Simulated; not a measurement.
# HfN (F-43m): heat capacity C_V against temperature, fitted and tested on a withheld row

System: HfN (F-43m), 1 Hf and 1 N in the cell. Cell as run: a = 3.441, b = 3.441, c = 3.441 Å, angles 60.0, 60.0, 60.0°, 2 atoms. From the study “HfN (F-43m): phonons and vibrational spectra”.

Method: DFT PBEsol, scalar-relativistic, plane waves, PAW. Settings shared by all rows: cutoff 420 eV, 16×16×16 k-mesh, 4×4×4 q-mesh, Methfessel-Paxton occupations, smearing width 0.15 eV. The phonon runs are without spin polarisation, although the cell has an odd electron count. Spin-orbit coupling is left out, which can matter for the heavy elements here. These are harmonic frequencies at zero temperature: anharmonic shifts, linewidths and thermal expansion are left out.

Harmonic thermodynamic functions per atom, from the density of states. Interpolated from a 4×4×4 q mesh.

The table, with one value held back:

```csv
temperature (K),heat capacity C_V (J/mol-atom/K)
0,0.00
50,5.51
100,10.09
200,15.96
300,19.67
400,21.62
500,22.69
600,23.33
700,23.74
800,?
900,24.20
1000,24.34
```

Q: Fit the rows given and predict the heat capacity C_V at temperature = 800 K.

**Law.** At high temperature the harmonic heat capacity approaches 3R as C_V = 3R (1 − Θ²/20T² + b/T⁴), a parabola in 1/T², with Θ the second-moment Debye temperature. Only rows above 0.85 × 3R are used. In symbols, C_V = c0 + c1 w + c2 w², w = 10⁴/T², with heat capacity C_V in J/mol-atom/K.

**Fit.** Least squares on 6 rows gives c0 = 24.946, c1 = -62.0695 and c2 = 141.653.

```csv
temperature (K),w,computed,fit,computed − fit
400,0.0625,21.62,21.620,0.000
500,0.04,22.69,22.690,0.000
600,0.027778,23.33,23.331,-0.001
700,0.020408,23.74,23.738,0.002
900,0.012346,24.20,24.201,-0.001
1000,0.01,24.34,24.339,0.001
```

The intercept, 24.95, stands against 3R = 24.94 J/(mol K). From the linear term, Θ = √(−20 × 10⁴ c1 / c0) = 705 K.

**Prediction.** At temperature = 800 K, w = 0.015625, so the law predicts 24.011 J/mol-atom/K. The computed value is 24.01 J/mol-atom/K, within one unit of its last digit of the prediction. The row lies between fitted rows, so this is an interpolation. The miss is of the size of the rounding of the printed values.

The run (DFPT phonons, PBEsol, HfN, 2 atoms, k-mesh 16×16×16, cutoff 420 eV, q-mesh 4×4×4) took 12 min on 4 threads of Arm Neoverse V2, shared host.

[Logs are printed without paths, hosts, clocks, repeated set-up lines and the standing remarks that a program may print on its own settings, such as how far it seeks lower states.]

[Hosts, paths, dates, database ids (printed as entryN), source tags and the programs' standing remarks are cut or masked in the printed files.]
